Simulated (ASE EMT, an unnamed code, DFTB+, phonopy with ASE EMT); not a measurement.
# Al2Pt (Fm-3m): cheap methods against DFT phonons, part 2 of 4

What does a cheap method lose on the vibrations of Al2Pt (Fm-3m)?

unnamed code; DFT PBEsol, scalar-relativistic, plane waves, PAW (first level; the others are named where they enter).

So far. Step 2 (A first look): No gap opens on this mesh, so smearing is kept; the start stands at -1.0 GPa. Step 4 (Tight relaxation): The pressure is down to 0.003 GPa, small enough for phonons.

The database entry behind the starting cell differs from later determinations by our own check (0.1 to 0.3 % short, probably kX units), so it need not match the best structure at ambient conditions.

## Step 5: Linear response in the unnamed code

Linear response needs no supercell and no finite shift, so it serves as the reference.

Input file input.yaml:

```yaml
crystal:
  lattice:
    - [-2.9481494208, 0.0, 2.9481494208]
    - [0.0, 2.9481494208, 2.9481494208]
    - [-2.9481494208, 2.9481494208, 0.0]
  atoms:
    - { symbol: Al, position: [0.75, 0.75, 0.75] }
    - { symbol: Al, position: [0.25, 0.25, 0.25] }
    - { symbol: Pt, position: [0.0, 0.0, 0.0] }
kpoints:
  mp_grid: { grid: [12, 12, 12] }
hamiltonian:
  xc: pbesol
scf:
  occupations: { method: methfessel_paxton, width: 0.15 }
output:
  eigenvalues: true
phonons:
  method: dfpt
  qmesh: [3, 3, 3]
  temperatures: { t_max: 1000, t_step: 50 }
  qpath:
    path:
      - [[0.0, 0.0, 0.0], [0.0, 0.5, 0.5], [0.0, 0.625, 0.375]]
      - [[-0.375, 0.375, 0.0], [0.0, 0.0, 0.0], [0.0, 0.5, 0.0], [-0.25, 0.5, 0.25], [0.0, 0.5, 0.5]]
    npoints: 12
```

On the command line:

```bash
$ dft run input.yaml --threads 2 --pin off --max-ram 5120MiB --backend cpu --events-out ev --progress --plain --runs-dir out
```

Numbers of over 12 decimals in the logs are rounded to 6 here.

The program printed:

```text
Warning: phonons: the dynamical matrix that this run interpolates holds no multipole term above the dipole-dipole one, and a site of this crystal is no centre of inversion, so its interpolated transverse optical and acoustic branches and sound speeds can stay off near Gamma, and the density of states and the thermodynamics with them. What a run solves at a wave vector of phonons.qpoints, Gamma apart, where the deck admits one, is free of this, and under fd what a larger phonons.supercell samples
[...]
Crystal: 3 atoms, lattice volume = 51.248 Å³
Basis set: ecut = 420 eV, 965 PW (Γ), exchange–correlation on 60×60×60 points (8 copies of the dense FFT grid, shifted against one another)
Bands: 16, of which v1, the nominal top of the filled ones, is band 12 counted from 1 (11 counted from 0)
Symmetry: 48 space group operations
k-points: 72 of 1728
[...]
SCF iter   1: F=—  HF=-13435.512911 eV  |F-HF|=—  |Δ(HF+E_count)|=         —  Δρ=2.36e-3  dr2=3.84e-3  ethr=1.77e-3  ⟨swp⟩=5.2  Hψ=5947  notcnv=0
[...]
SCF iter   9: F=-13435.512498 eV  HF=-13435.512498 eV  |F-HF|=3.64e-12  |Δ(HF+E_count)|=    0.00e0  S|Δr|=    0.00e0  Δρ=2.92e-8  dr2=3.75e-13  ethr=1.00e-12  ⟨swp⟩=6.0  Hψ=4900  notcnv=0
SCF 1 converged in 9 iterations: F = -13435.512498 eV  dr2 = 3.75e-13
[...]
SCF iter   3: F=-13435.512498 eV  HF=-13435.512498 eV  |F-HF|=9.09e-12  |Δ(HF+E_count)|=  5.46e-12  S|Δr|=    0.00e0  Δρ=7.45e-8  dr2=3.21e-12  ethr=1.00e-12  ⟨swp⟩=3.5  Hψ=3096  notcnv=0
SCF 2 converged in 3 iterations: F = -13435.512498 eV  dr2 = 3.21e-12
phonons: the bands overlap, so this run is a metal and interpolates without the dipole-dipole term. If the crystal is really an insulator or semiconductor, its LO-TO splitting is missing
NSCF: frozen V_eff on 72 k-points
[...]
DFPT response loops at q = (0, 0, 0) (fractional): preconditioner auto → Kerker (q_TF=auto, 2.404 Å⁻¹) (partly filled bands, converged f_vac=0.000); β = 1.00, the filter's whole step (`scf.mixing.beta` (0.50) is not read by the response loops under this deck's `scf.mixing.preconditioner`; to damp them name `kerker` or `kerker_dos`, under which they read `scf.mixing.beta`, and type it under 1.00, their step now; both keys bind the ground state too); Broyden in place of MSR1
[...]
SCF converged after 9 iterations
[...]
Free energy (F): -13435.512498 eV
[...]
Internal energy: -13435.512826 eV  (E = F + TS)
E sigma→0 (E₀):  -13435.512580 eV
Entropy (-TS):   0.000328 eV (0.109 meV/atom)
Fermi energy:    11.409842 eV
[...]
--- Band table (eV; the first three rows and the last of 72) ---
  k-point 0: bands = [... 8 lower, 7.6488, 7.6488, 14.4202, 15.1816, 15.1816, 15.1816, 16.8460, 16.8460]
  k-point 1: bands = [... 8 lower, 7.6369, 7.6369, 13.8829, 14.6317, 14.9138, 14.9138, 17.1500, 17.1500]
  k-point 2: bands = [... 8 lower, 7.6174, 7.6174, 12.1502, 14.3354, 14.3354, 14.8931, 17.1229, 17.1813]
  k-point 71: bands = [... 8 lower, 7.5636, 8.0924, 8.5837, 8.5837, 10.4877, 16.6216, 16.6216, 17.5056]
--- Phonons (Γ-DFPT): 2 representative perturbations + reference (Σ response iterations 6) ---
  ASR residual: 4.738e-5 → 0.000e0 eV/Å²; symmetrization residual: 9.112e-6 eV/Å²
  ASR residual per site (eV/Å²): 3.27e-6 3.27e-6 4.74e-5
  Γ frequencies (cm⁻¹): 0.00 0.00 0.00 238.47 238.47 238.47 294.31 294.31 294.31
--- Phonons (arbitrary-q DFPT): 4 irreducible q on the 3×3×3 mesh ---
  q = [0.0000, 0.0000, 0.0000] (star 1, of the zone-centre solve; hermiticity 2.06e-6, symmetrization 2.58e-13): -0.00 -0.00 -0.00 238.47 238.47 238.47 294.31 294.31 294.31
  q = [0.0000, 0.0000, 0.3333] (star 8, 2 solved perturbations on 936 of 1728 k-point pairs; hermiticity 6.60e-7, symmetrization 2.88e-12): 59.13 59.13 116.45 252.75 252.75 256.44 282.87 282.87 283.97
  q = [0.0000, 0.3333, 0.3333] (star 6, 4 solved perturbations in 1608 linear systems a pass and spin channel, the states on 510 of 1728 k-point pairs; hermiticity 1.32e-6, symmetrization 7.19e-12): 85.29 85.29 121.37 230.96 233.32 233.32 294.18 306.92 306.92
[...]
sum rule: each row above includes the acoustic sum rule's correction from the zone centre's row sums; it moved no ω² by more than (0.26 cm⁻¹)²
  mesh force constants: q→R imaginary residual 1.28e-16; ASR residual 4.738e-5 → 0.000e0 eV/Å²; symmetrization residual 7.105e-15 eV/Å²
  interpolated dispersion: 74 rows × 9 modes
  density of states and harmonic sums: on the 18×18×18 q-mesh, interpolated from the force constants of a 3×3×3 supercell (no non-analytic term)
  largest difference from the sums on the solved wave vectors: F 2.77e-2 eV, S 3.72e-5 and C_V 9.53e-6 eV/K
  zero-point energy: 0.116878 eV/cell   skipped modes (ω ≤ 0): 3   left out of the sums: 5.72e-5 of the cell's modes: C_V's classical limit lies that fraction below 3 k_B per atom; for a crystal, a wire or a layer, F and S can be off by more, and a phonons.interpolated_qmesh denser along its periods is the remedy for the sampling
```

It took 4.5 min on 2 threads of Intel Xeon Platinum 8488C (Sapphire Rapids), shared host; peak memory 1.9 GiB; 8.5 min of CPU time.

Numbers from this step:

```yaml
sum_rule_residual_before_enforcement: 4.74e-5 eV/Å²
lowest_frequency_on_the_path: 0 cm⁻¹
share_of_modes_beyond_3i_cm_minus1_on_the_dense_interpolated_mesh: 0
mean_frequency: 209.5 cm⁻¹
debye_temperature_second_moment: 422 K
logarithmic_mean_frequency: 184.2 cm⁻¹
highest_optical_zone_centre_mode_no_lo_to_term: 294.3 cm⁻¹
lowest_optical_zone_centre_mode: 238.5 cm⁻¹
lowest_mode_on_the_q_mesh_acoustic_ones_at_the_zone_centre_apart: 59.13 cm⁻¹
zero_point_energy_per_atom: 38.96 meV
heat_capacity_at_300_k: 22.66 J/(mol atoms K)
vibrational_entropy_at_300_k: 29.22 J/(mol atoms K)
```

Frequencies (cm⁻¹) at each irreducible wavevector; negative means imaginary. Frequencies by wavevector:

```csv
q (fractions),star,mode 1,mode 2,mode 3,mode 4,mode 5,mode 6,mode 7,mode 8,mode 9
0 0 0,1,0,0,0,238.5,238.5,238.5,294.3,294.3,294.3
0 0 0.3333,8,59.13,59.13,116.5,252.8,252.8,256.4,282.9,282.9,284
0 0.3333 0.3333,6,85.29,85.29,121.4,231,233.3,233.3,294.2,306.9,306.9
0 0.3333 -0.3333,12,83.82,109.4,110.5,216,247.9,250.6,287.9,295.8,318.8
```

No LO-TO term; unit eigenvectors of the mass-weighted matrix. The modes at Γ (shares of kinetic energy by element, %):

```csv
mode,frequency (cm⁻¹),symmetry,Al %,Pt %
1,0.0,T1u,22,78
2,0.0,T1u,22,78
3,0.0,T1u,22,78
4,238.5,T1u,78,22
5,238.5,T1u,78,22
6,238.5,T1u,78,22
7,294.3,T2g,100,0
8,294.3,T2g,100,0
9,294.3,T2g,100,0
```

Displacements in mode 6 (238.5 cm⁻¹), the largest set to 1:
```
Al1  1.00  0.69  0.02
Al2  1.00  0.69  0.02
Pt3 -0.28 -0.19  0.00
```

Displacements in mode 7 (294.3 cm⁻¹), the largest set to 1:
```
Al1  0.00  1.00  0.85
Al2  0.00 -1.00 -0.85
Pt3  0.00  0.00  0.00
```

The lowest mode on the 3×3×3 mesh, acoustic ones at Γ apart, lies at 59 cm⁻¹.

## Step 6: Forces on displaced supercells, DFTB+ GFN1-xTB

Moving one atom of a 3×3×3 supercell by 0.01 Å and reading all forces gives a row of force constants; symmetry keeps the number of cells small. Extended tight binding keeps a minimal basis and fitted matrix elements, to save cost against DFT; its parameters were fitted to molecules.

This step: GFN1-xTB tight binding, periodic (DFTB+ 25.1).

Input file forces.py:

```python
import os
import numpy as np
from ase.io import read, write
from ase.units import Rydberg
from ase.calculators.dftb import Dftb
from glob import glob

def calculator(label):
    return Dftb(label=label, directory=label, kpts={'size': (4, 4, 4), 'gamma': True}, Hamiltonian_='xTB', Hamiltonian_Method='GFN1-xTB', Hamiltonian_SCCTolerance=1e-8, Hamiltonian_MaxSCCIterations=200, Hamiltonian_Filling='Fermi { Temperature [K] = 1160 }', Hamiltonian_Mixer='Broyden { MixingParameter = 0.1 }')

forces = []
for name in sorted(glob('POSCAR-*')):
    atoms = read(name, format='vasp')
    atoms.calc = calculator(name.replace('POSCAR', 'disp'))
    forces.append(atoms.get_forces())
    print(name, 'energy', round(atoms.get_potential_energy(), 6), 'eV  largest force', round(float(abs(forces[-1]).max()), 5), 'eV/A', flush=True)
np.save('forces.npy', np.array(forces))
```

Input file POSCAR:

```
Al Pt
 1.0000000000000000
    -2.9481494207637011    0.0000000000000000    2.9481494207637011
    -0.0000000000000000    2.9481494207637011    2.9481494207637011
    -2.9481494207637011    2.9481494207637011    0.0000000000000000
 Al  Pt 
   2   1
Direct
  0.7499999999999999  0.7499999999999999  0.7499999999999999
  0.2500000000000000  0.2500000000000000  0.2500000000000000
 -0.0000000000000000  0.0000000000000000  0.0000000000000000
```

Input file displace.py:

```python
import phonopy
from phonopy.interface.calculator import read_crystal_structure, write_supercells_with_displacements
cell, info = read_crystal_structure('POSCAR', interface_mode='vasp')
ph = phonopy.Phonopy(cell, supercell_matrix=[3, 3, 3], primitive_matrix='P')
ph.generate_displacements(distance=0.01)
write_supercells_with_displacements('vasp', ph.supercell, ph.supercells_with_displacements)
ph.save('phonopy_disp.yaml')
print(len(ph.supercells_with_displacements), 'displaced supercells of', len(ph.supercell), 'atoms')
```

On the command line:

```bash
$ python displace.py
$ OMP_NUM_THREADS=2 python forces.py
```

The program printed:

```text

```

The run was cut off at its time limit.

The time allotted to this level ran out, so this level gives no phonons.

## Step 7: Relaxing the cell, DFTB+ GFN1-xTB

A level has its own equilibrium cell, which is sought here; levels that aren't relaxed below take the first one's cell. 

Input file relax.py:

```python
import os
import numpy as np
from ase.io import read, write
from ase.units import Rydberg
from ase.calculators.dftb import Dftb
from ase.constraints import FixSymmetry
from ase.optimize import BFGS
from ase.filters import FrechetCellFilter

def calculator(label):
    return Dftb(label=label, directory=label, kpts={'size': (12, 12, 12), 'gamma': True}, Hamiltonian_='xTB', Hamiltonian_Method='GFN1-xTB', Hamiltonian_SCCTolerance=1e-8, Hamiltonian_MaxSCCIterations=200, Hamiltonian_Filling='Fermi { Temperature [K] = 1160 }', Hamiltonian_Mixer='Broyden { MixingParameter = 0.1 }')

atoms = read('POSCAR')
atoms.set_constraint(FixSymmetry(atoms))
atoms.calc = calculator('relax')
opt = BFGS(FrechetCellFilter(atoms), trajectory='relax.traj')
if not opt.run(fmax=0.002, steps=60):
    raise RuntimeError('relaxation not converged')
print('cell', atoms.cell.cellpar().round(4), 'volume per atom', round(atoms.get_volume() / len(atoms), 4))
atoms.set_constraint()
if not os.environ.get('OMPI_COMM_WORLD_RANK', '0').strip('0'):
    write('POSCAR_relaxed', atoms, format='vasp', direct=True, parallel=False)
```

POSCAR is that of step 6.

On the command line:

```bash
$ OMP_NUM_THREADS=2 python relax.py
```

The program printed:

```text

```

The run was cut off at its time limit.

The time allotted to this level ran out, so this level gives no phonons.

## Step 8: Forces on displaced supercells, DFTB+ GFN2-xTB

Extended tight binding keeps a minimal basis and fitted matrix elements, to save cost against DFT; its parameters were fitted to molecules.

This step: GFN2-xTB tight binding, periodic (DFTB+ 25.1).

forces.py: that of step 6 with these lines changed.

```diff
@@ -8,3 +8,3 @@
 def calculator(label):
-    return Dftb(label=label, directory=label, kpts={'size': (4, 4, 4), 'gamma': True}, Hamiltonian_='xTB', Hamiltonian_Method='GFN1-xTB', Hamiltonian_SCCTolerance=1e-8, Hamiltonian_MaxSCCIterations=200, Hamiltonian_Filling='Fermi { Temperature [K] = 1160 }', Hamiltonian_Mixer='Broyden { MixingParameter = 0.1 }')
+    return Dftb(label=label, directory=label, kpts={'size': (4, 4, 4), 'gamma': True}, Hamiltonian_='xTB', Hamiltonian_Method='GFN2-xTB', Hamiltonian_SCCTolerance=1e-8, Hamiltonian_MaxSCCIterations=200, Hamiltonian_Filling='Fermi { Temperature [K] = 1160 }', Hamiltonian_Mixer='Broyden { MixingParameter = 0.1 }')
```

POSCAR is that of step 7.

displace.py is that of step 6.

On the command line:

```bash
$ python displace.py
$ OMP_NUM_THREADS=2 python forces.py
```

The program printed:

```text

```

The run was cut off at its time limit.

The time allotted to this level ran out, so this level gives no phonons.

## Step 9: The level's own cell, ASE EMT EMT

A level has its own equilibrium cell, which is sought here; levels that aren't relaxed below take the first one's cell. A fitted potential has no electrons, so forces cost next to nothing and the supercell can be larger; its curvature is only as good as its fit.

This step: effective-medium theory potential (ASE EMT 3.29).

relax.py: that of step 7 with these lines changed.

```diff
@@ -4,3 +4,3 @@
 from ase.units import Rydberg
-from ase.calculators.dftb import Dftb
+from ase.calculators.emt import EMT
 from ase.constraints import FixSymmetry
@@ -10,3 +10,3 @@
 def calculator(label):
-    return Dftb(label=label, directory=label, kpts={'size': (12, 12, 12), 'gamma': True}, Hamiltonian_='xTB', Hamiltonian_Method='GFN1-xTB', Hamiltonian_SCCTolerance=1e-8, Hamiltonian_MaxSCCIterations=200, Hamiltonian_Filling='Fermi { Temperature [K] = 1160 }', Hamiltonian_Mixer='Broyden { MixingParameter = 0.1 }')
+    return EMT()
```

POSCAR is that of step 8.

On the command line:

```bash
$ python relax.py
```

The program printed:

```text
[clock times left out]
Step          Energy          fmax
BFGS:    0        1.779604        2.041768
BFGS:    1        1.614291        1.737846
BFGS:    2        1.166776        0.144169
BFGS:    3        1.163132        0.013157
BFGS:    4        1.163105        0.001286
cell [ 4.4754  4.4754  4.4754 60.     60.     60.    ] volume per atom 21.1285
```

Wall time 1.2 s (1 thread).

Step by step:

```csv
step,energy less that of the first step (eV),volume (Å³)
1,0.0000,51.25
2,-0.1653,52.76
3,-0.6128,62.34
4,-0.6165,63.29
5,-0.6165,63.39
```

```csv
"conventional cell, symmetrised",before,after,change
a (Å),5.896,6.329,+7.3 %
b (Å),5.896,6.329,+7.3 %
c (Å),5.896,6.329,+7.3 %
volume (Å³/atom),17.08,21.13,+23.7 %
```

Final coordinates:

```xyz
3
Lattice="-3.1646 0.0000 3.1646 0.0000 3.1646 3.1646 -3.1646 3.1646 0.0000" Properties=species:S:1:pos:R:3 pbc="T T T"
Al   -4.7469    4.7469    4.7469
Al   -1.5823    1.5823    1.5823
Pt    0.0000    0.0000    0.0000
```

Numbers from this step:

| Item | Value |
| --- | --- |
| volume per atom | 21.13 Å³ |

Its volume is 23.7 % above that of the first level.

## Step 10: Forces on displaced supercells, ASE EMT EMT (own cell)

Input file forces.py:

```python
import os
import numpy as np
from ase.io import read, write
from ase.units import Rydberg
from ase.calculators.emt import EMT
from glob import glob

def calculator(label):
    return EMT()

forces = []
for name in sorted(glob('POSCAR-*')):
    atoms = read(name, format='vasp')
    atoms.calc = calculator(name.replace('POSCAR', 'disp'))
    forces.append(atoms.get_forces())
    print(name, 'energy', round(atoms.get_potential_energy(), 6), 'eV  largest force', round(float(abs(forces[-1]).max()), 5), 'eV/A', flush=True)
np.save('forces.npy', np.array(forces))
```

Input file POSCAR:

```
Al Pt
 1.0000000000000000
    -3.1646094999999987    0.0000000000000000    3.1646094999999979
     0.0000000000000000    3.1646094999999965    3.1646094999999974
    -3.1646094999999987    3.1646094999999965    0.0000000000000000
 Al  Pt 
   2   1
Direct
  0.7500000000000001  0.7499999999999999  0.7499999999999999
  0.2499999999999999  0.2500000000000000  0.2500000000000001
 -0.0000000000000000  0.0000000000000000  0.0000000000000000
```

displace.py is that of step 8.

On the command line:

```bash
$ python displace.py
$ python forces.py
```

The program printed:

```text
POSCAR-001 energy 31.404002 eV  largest force 0.02203 eV/A
POSCAR-002 energy 31.404144 eV  largest force 0.0422 eV/A
```

Wall time 0.64 s (1 thread).

The largest force components lie between 0.022 and 0.042 eV/Å.

(Part 2 of 4 ends here.)

[Host names and launcher messages were left out of these logs when they were recorded.]

[Logs are printed without paths, hosts, clocks, repeated set-up lines and the standing remarks that a program may print on its own settings, such as how far it seeks lower states.]

[Hosts, paths, dates, database ids (printed as entryN), source tags and the programs' standing remarks are cut or masked in the printed files.]
